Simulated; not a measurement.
# Computing U for Eu in EuGe3Rh

Wanted: U for Eu in EuGe3Rh without fitting to experiment.

Method: functionals named at each step; plane waves, U on orthogonalised atomic orbitals unless named otherwise, collinear spin, no spin–orbit coupling.

### 1. The structure

Symmetry: I4mm, No. 107, tetragonal system. The conventional cell has a = 4.410 Å, b = 4.410 Å, c = 10.070 Å, α = 90.00°, β = 90.00°, γ = 90.00°. Nearest to Eu lie 12 Ge at 3.23 to 3.41 Å and 5 Rh at 3.48 to 3.49 Å. Nearest to Ge lie 2 Rh at 2.44 Å and 6 Ge at 2.72 to 3.12 Å and 4 Eu at 3.29 to 3.41 Å. Nearest to Ge lie 1 Rh at 2.39 Å and 4 Ge at 2.72 Å and 4 Eu at 3.23 Å. Nearest to Rh lie 5 Ge at 2.39 to 2.44 Å and 5 Eu at 3.48 to 3.49 Å. Farther neighbours are not listed.

The cell comes from a database of computed structures, and need not be the one that the compound takes in experiment.

### 2. Choosing the state

The response depends on the magnetic state, so a state is chosen first, with a typed U.

One start converged, under PBE with U = 6.12 eV on Eu f, ortho-atomic projectors.

The input, input.yaml:

```yaml
crystal:
  lattice:
    - [-2.20491697, 2.20491697, 5.03500191]
    - [2.20491697, -2.20491697, 5.03500191]
    - [2.20491697, 2.20491697, -5.03500191]
  atoms:
    - { symbol: Eu, position: [0.00195683, 0.00195683, 0.0], spin: 7.0 }
    - { symbol: Ge, position: [0.24426867, 0.74426867, 0.5] }
    - { symbol: Ge, position: [0.74426867, 0.24426867, 0.5] }
    - { symbol: Ge, position: [0.58653914, 0.58653914, 0.0] }
    - { symbol: Rh, position: [0.3487667, 0.3487667, 0.0] }
magnetization:
  spin_polarized: true
kpoints:
  mp_grid: { grid: [10, 10, 10] }
hamiltonian:
  xc: pbe
  hubbard:
    sites: [{ species: Eu, l: f, u_eff: 6.12 }]
    projectors: ortho-atomic
scf:
  occupations: { method: fermi_dirac, width: 0.1 }
output:
  eigenvalues: true
```

On the command line:

```bash
$ dft run input.yaml --threads 4 --pin off --max-ram 8192MiB --backend cpu --events-out ev --progress --plain --runs-dir out
```

Numbers of over 12 decimals in the logs are rounded to 6 here.

Log:

```text
Engine: dft, aarch64-unknown-linux-gnu
Pseudopotentials: kind: paw
Pseudopotential: Eu, paw, valence charge 17, recommended cutoff 420 eV (normal), Eu.paw
Pseudopotential: Ge, paw, valence charge 14, recommended cutoff 420 eV (normal), Ge.paw
Pseudopotential: Rh, paw, valence charge 17, recommended cutoff 420 eV (normal), Rh.paw
Functional definition: PBE
  parameter kappa = 0.804
  parameter beta = 0.066725
  exchange = pbe_x(kappa = kappa, mu = beta*pi^2/3)
  correlation = pbe_c(beta = beta)
Crystal: 5 atoms, lattice volume = 97.914 Å³
Basis set: ecut = 420 eV, 1929 PW (Γ)
Bands: 51, of which v1, the nominal top of the filled ones, is band 38 counted from 1 (37 counted from 0)
Symmetry: 8 space group operations
Space group: I4mm (ITA 107), of the structure as read, at distance tolerance 4.6e-5 Å
Magnetic group: BNS 107.227 (UNI 887), of the structure as read, at distance tolerance 4.6e-5 Å
k-points: 102 of 1000 (time reversal used)
Non-local potential: Eu, projectors of the file, l = 0: 3, l = 1: 2, l = 2: 2, l = 3: 3
Non-local potential: Ge, projectors of the file, l = 0: 2, l = 1: 2, l = 2: 3, l = 3: 1
Non-local potential: Rh, projectors of the file, l = 0: 3, l = 1: 2, l = 2: 2, l = 3: 1
PAW form: soft (Blöchl's): semilocal exchange-correlation on the pseudo side does not see the compensation charge
PAW one-centre angular grid: Eu, 590 points (default); XC on 64 Gauss nodes
PAW one-centre angular grid: Ge, 590 points (default); XC on 64 Gauss nodes
PAW one-centre angular grid: Rh, 590 points (default); XC on 64 Gauss nodes
[...]
Magnetization: 6.9827 μB (41.4914 up, 34.5086 down)
Absolute magnetization: 7.1503 μB (∫|ρ↑−ρ↓|, with the PAW one-centre terms)
Spin contamination: 0.1025 ħ² per cell (⟨S²⟩ above its minimum at these occupations)
Per-site moments (μB) at R_I (Å): [(6.900660, 1.333389), (-0.010975, 1.007800), (-0.010975, 1.007800), (-0.00905998, 0.987677), (-0.026543, 0.987677)]
Free energy (F): -28057.080679 eV
Harris-Foulkes:  -28057.080679 eV  (|F-HF|=1.73e-9)
Internal energy: -28057.022469 eV  (E = F + TS)
E sigma→0 (E₀):  -28057.051574 eV
Entropy (-TS):   -0.058211 eV (-11.642 meV/atom)
Fermi energy:    13.299801 eV
--- Per-component energies (eV) ---
  E_band       = -445.019875
  E_kinetic    = 1263.550355
  E_local      = -10418.944077  (includes V_loc(G=0)·N_el)
  E_nonlocal   = 2086.967545
  E_hartree    = 4377.161079
  E_xc         = -628.615450
  E_vxc        = -679.056124  (∫ρ·V_xc dr)
  E_hubbard    = 0.249936  (on-site DFT+U / exact-exchange correction)
  E_vhub       = -20.733748  (the Hubbard potential's part of the band-sum identity)
  E_paw        = -16035.111001  (= ΣΔE_a)
  E_vpaw       = -1431.128327  (= ΣTr[D̂ρ^β])
  E_aug_tail   = 0.001819  (compensation charges beyond the density's cutoff)
  E_ewald      = -8702.282675
  E_smearing   = -0.058211  (= −TS)
  E_closure    = 0.000000  (closes the sum)
  Σ components = -28057.080679   (vs F -28057.080679, Δ=0.00e0)
--- Band table (eV; the first three rows and the last of 204) ---
  k-point 0 ↑: bands = [... 34 lower, 11.6492, 11.6492, 11.7501, 11.7733, 11.8674, 12.1778, 12.1778, 14.2463, ... 9 higher]
  k-point 1 ↑: bands = [... 34 lower, 11.6240, 11.6471, 11.6772, 11.7950, 11.8189, 12.3544, 12.4639, 13.2784, ... 9 higher]
  k-point 2 ↑: bands = [... 34 lower, 11.6121, 11.6391, 11.6826, 11.8149, 11.8267, 12.2114, 12.3965, 12.6778, ... 9 higher]
  k-point 101 ↓: bands = [... 34 lower, 15.5343, 15.5343, 15.8049, 15.8432, 16.9571, 16.9937, 17.0631, 17.0631, ... 9 higher]
Occupation matrices written to <dir>
[key lines of the parts left out:]
SCF converged after 18 iterations (9 of them in the search for the orbital order of the open f shells)
```

The job ended after 70 s (4 threads of Arm Neoverse V2, shared host; peak memory 1.2 GiB; 4.4 min of CPU time).

Reading the cycles: dr2 is the Hartree energy of the density residual (eV), the measure of convergence; HF is the Harris–Foulkes estimate of the energy, which meets the free energy F at convergence.

Spin moment in the sphere by atom:

| atom | spin moment in the sphere (μB) |
| --- | --- |
| Eu1 | 6.90 |
| Ge2 | -0.01 |
| Ge3 | -0.01 |
| Ge4 | -0.01 |
| Rh5 | -0.03 |

### 3. PBE

A run without U, to see what the plain functional makes of this start.

input.yaml, the sections that differ from step 2:

```yaml
crystal:
  lattice:
    - [-2.20491697, 2.20491697, 5.03500191]
    - [2.20491697, -2.20491697, 5.03500191]
    - [2.20491697, 2.20491697, -5.03500191]
  atoms:
    - { symbol: Eu, position: [0.00195683, 0.00195683, 0.0], spin: 7.6 }
    - { symbol: Ge, position: [0.24426867, 0.74426867, 0.5] }
    - { symbol: Ge, position: [0.74426867, 0.24426867, 0.5] }
    - { symbol: Ge, position: [0.58653914, 0.58653914, 0.0] }
    - { symbol: Rh, position: [0.3487667, 0.3487667, 0.0] }
hamiltonian:
  xc: pbe
# magnetization, kpoints, scf, output: as in step 2
```

Log:

```text
Warning: where an SCF of this run starts from atoms to list the orders of its open shells, Eu (site 0, from 0) starts with 6.32 μB on its 4f shell and 0.68 μB on its 5d shell, in the place of the 7.60 μB that the deck gives it: its open shells can hold no more by Hund's first rule. To start from spheres of the given moment, type scf.initial_density.shell_occupations: []
[...]
Crystal: 5 atoms, lattice volume = 97.914 Å³
Basis set: ecut = 420 eV, 1929 PW (Γ)
Bands: 51, of which v1, the nominal top of the filled ones, is band 38 counted from 1 (37 counted from 0)
Symmetry: 8 space group operations
[...]
k-points: 102 of 1000 (time reversal used)
[...]
Starting moments: Σ|m| = 7.6 μB on 1 of 5 sites
[...]
SCF iter  15: F=-28057.609326 eV  HF=-28057.609326 eV  |F-HF|=5.22e-8  |Δ(HF+E_count)|=   3.34e-9  Δρ=6.42e-6 (↑6.42e-6 ↓6.11e-7)  dr2=4.94e-8  dr2_m=9.04e-9  M=6.724 μB ∫|m|=6.906 μB  ethr=4.82e-12  ⟨swp⟩=8.2  Hψ=37630  notcnv=0
SCF 1 converged in 15 iterations: F = -28057.609326 eV  dr2 = 4.94e-8
[...]
SCF converged after 15 iterations
Magnetization: 6.7242 μB (41.3621 up, 34.6379 down)
Absolute magnetization: 6.9050 μB (∫|ρ↑−ρ↓|, with the PAW one-centre terms)
[...]
Per-site moments (μB) at R_I (Å): [(6.666477, 1.333389), (-0.012231, 1.007800), (-0.012231, 1.007800), (-0.00952478, 0.987677), (-0.026008, 0.987677)]
Free energy (F): -28057.609326 eV
[...]
Internal energy: -28057.492009 eV  (E = F + TS)
E sigma→0 (E₀):  -28057.550668 eV
Entropy (-TS):   -0.117317 eV (-23.463 meV/atom)
Fermi energy:    13.472135 eV
[...]
--- Band table (eV; the first three rows and the last of 204) ---
  k-point 0 ↑: bands = [... 34 lower, 12.8563, 12.8563, 13.0196, 13.0196, 13.0467, 13.0890, 13.1116, 14.3511, ... 9 higher]
  k-point 1 ↑: bands = [... 34 lower, 12.6946, 12.8259, 13.0153, 13.0176, 13.0670, 13.0954, 13.1349, 13.5043, ... 9 higher]
  k-point 2 ↑: bands = [... 34 lower, 12.5502, 12.9249, 13.0066, 13.0199, 13.0744, 13.0815, 13.1264, 13.1539, ... 9 higher]
  k-point 101 ↓: bands = [... 34 lower, 15.3850, 15.3850, 15.6578, 15.7439, 16.6393, 16.8801, 17.0871, 17.0871, ... 9 higher]
```

It took 40 s on 4 threads; peak memory 0.93 GiB.

Read from the output:

```
magnetization  : 6.724 μB
final state    : ferromagnetic
largest moment : 6.666 μB
```

### 4. PBE, one cell

The cheapest recipe shifts the site in the one cell.

input.yaml: that of step 3 with these lines changed.

```diff
@@ -14,5 +14,8 @@
 kpoints:
-  mp_grid: { grid: [10, 10, 10] }
+  mp_grid: { grid: [9, 9, 9] }
 hamiltonian:
   xc: pbe
+  hubbard:
+    sites: [{ species: Eu, l: f, u_eff: linear-response }]
+    projectors: ortho-atomic
 scf:
```

Log:

```text
[...]
davidson cushion auto → off  (block headroom 9 ≥ Hubbard manifold empty extent 4; pin scf.eigensolver.cushion to override)
LR-U cycle 1: input U_eff = [0.000] eV
Crystal: 5 atoms, lattice volume = 97.914 Å³
Basis set: ecut = 420 eV, 1929 PW (Γ)
Bands: 51, of which v1, the nominal top of the filled ones, is band 38 counted from 1 (37 counted from 0)
Symmetry: 8 space group operations
[...]
k-points: 75 of 729 (time reversal used)
[...]
Starting moments: Σ|m| = 7.6 μB on 1 of 5 sites
[...]
SCF iter  15: F=—  HF=-28057.607077 eV  |F-HF|=—  |Δ(HF+E_count)|=   8.12e-4  Δρ=2.49e-4 (↑2.49e-4 ↓7.03e-5)  dr2=4.33e-5  dr2_m=2.09e-5  M=6.716 μB ∫|m|=6.905 μB  β_m=0.30  ethr=2.67e-8  ⟨swp⟩=3.1  Hψ=14279  notcnv=0  defer=1
[...]
spin-set hold released at iteration 15 (site moments contracting): the magnetisation degrees of freedom join the quasi-Newton model from the next iteration; the mixer history was flushed
SCF iter  16: F=—  HF=-28057.607497 eV  |F-HF|=—  |Δ(HF+E_count)|=   4.20e-4  Δρ=3.51e-4 (↑3.51e-4 ↓7.99e-5)  dr2=1.68e-4  dr2_m=2.26e-5  M=6.722 μB ∫|m|=6.911 μB  β_m=0.65  ethr=2.67e-8  ⟨swp⟩=3.6  Hψ=15394  notcnv=0  defer=1
[...]
SCF iter  26: F=-28057.607911 eV  HF=-28057.607911 eV  |F-HF|=7.28e-12  |Δ(HF+E_count)|=  3.64e-12  Δρ=8.27e-8 (↑8.27e-8 ↓2.11e-8)  dr2=9.53e-12  dr2_m=1.60e-12  M=6.718 μB ∫|m|=6.907 μB  ethr=1.35e-12 (applied; sched 1.00e-12)  ⟨swp⟩=2.0  Hψ=13474  notcnv=0
SCF 1 converged in 26 iterations: F = -28057.607911 eV  dr2 = 9.53e-12
[...]
Starting moments: Σ|m| = 7.6 μB on 1 of 5 sites; this step starts from the density that it was given
[...]
SCF 2 converged in 11 iterations: F = -28057.523850 eV  dr2 = 6.18e-12
[...]
SCF 3 converged in 11 iterations: F = -28057.691991 eV  dr2 = 9.20e-12
LR-U cycle 1: largest |computed − input| of the U and V asked for = 6.9254 eV
LR-U result after 1 cycle(s), on one cell, whose images are shifted too, at d_alpha = 0.0125 eV:
  orbit [0]: n₀ = 6.7256, χ₀ = -0.7675 eV⁻¹, χ = -0.1215 eV⁻¹, U = 6.925 eV (written back: yes)
Signs of the perturbation — the screened responses to the two lie 0.12 % off their mean on orbit [0]
[...]
SCF 4 converged in 15 iterations: F = -28057.048461 eV  dr2 = 9.96e-9
SCF converged after 15 iterations
Magnetization: 6.9967 μB (41.4984 up, 34.5016 down)
Absolute magnetization: 7.1592 μB (∫|ρ↑−ρ↓|, with the PAW one-centre terms)
[...]
Per-site moments (μB) at R_I (Å): [(6.912545, 1.333389), (-0.010497, 1.007800), (-0.010497, 1.007800), (-0.00871908, 0.987677), (-0.026304, 0.987677)]
Free energy (F): -28057.048461 eV
[...]
Internal energy: -28056.989039 eV  (E = F + TS)
E sigma→0 (E₀):  -28057.018750 eV
Entropy (-TS):   -0.059423 eV (-11.885 meV/atom)
Fermi energy:    13.298226 eV
[...]
--- Band table (eV; the first three rows and the last of 150) ---
  k-point 0 ↑: bands = [... 34 lower, 11.3511, 11.3511, 11.4766, 11.4951, 11.6304, 12.1719, 12.1719, 14.2319, ... 9 higher]
  k-point 1 ↑: bands = [... 34 lower, 11.3314, 11.3473, 11.3890, 11.5665, 11.5694, 12.3880, 12.4661, 13.1229, ... 9 higher]
  k-point 2 ↑: bands = [... 34 lower, 11.3441, 11.3460, 11.3975, 11.5494, 11.6909, 12.0002, 12.2500, 12.6350, ... 9 higher]
  k-point 74 ↓: bands = [... 34 lower, 14.8024, 15.6731, 15.7523, 16.1384, 16.5278, 16.6545, 16.7153, 17.6836, ... 9 higher]
Occupation matrices written to <dir>
```

Run time: 2.1 min. Hardware: 4 threads; peak memory 1.1 GiB.

Site by site:

| site | electrons | χ₀ (1/eV) | χ (1/eV) | U (eV) |
| --- | --- | --- | --- | --- |
| Eu1 | 6.726 | -0.7675 | -0.1215 | 6.93 |

For Eu1 the on-site elements alone give 1/χ₀ − 1/χ = 6.93 eV, the inverses of the full matrices 6.93 eV, and the program reports 6.93 eV. The state, moments and gap printed next belong to the closing SCF at this U.

This step gave:

```yaml
magnetization: 6.997 μB
final_state: ferromagnetic
largest_moment: 6.913 μB
```

U on Eu is 6.93 eV. All images of the site are shifted together here, so the value is not converged.

(Continued in part 2 of 2.)

[Logs and program files are shortened in this print: banners, set-up blocks, solver, clock and traceback lines can be left out without a mark of their own.]

[Logs are printed without paths, hosts, clocks, repeated set-up lines and the standing remarks that a program may print on its own settings, such as how far it seeks lower states.]

[Hosts, paths, dates, database ids (printed as entryN), source tags and the programs' standing remarks are cut or masked in the printed files.]

[Where a cell is said to come from a database of computed structures, the database is the Materials Project.]
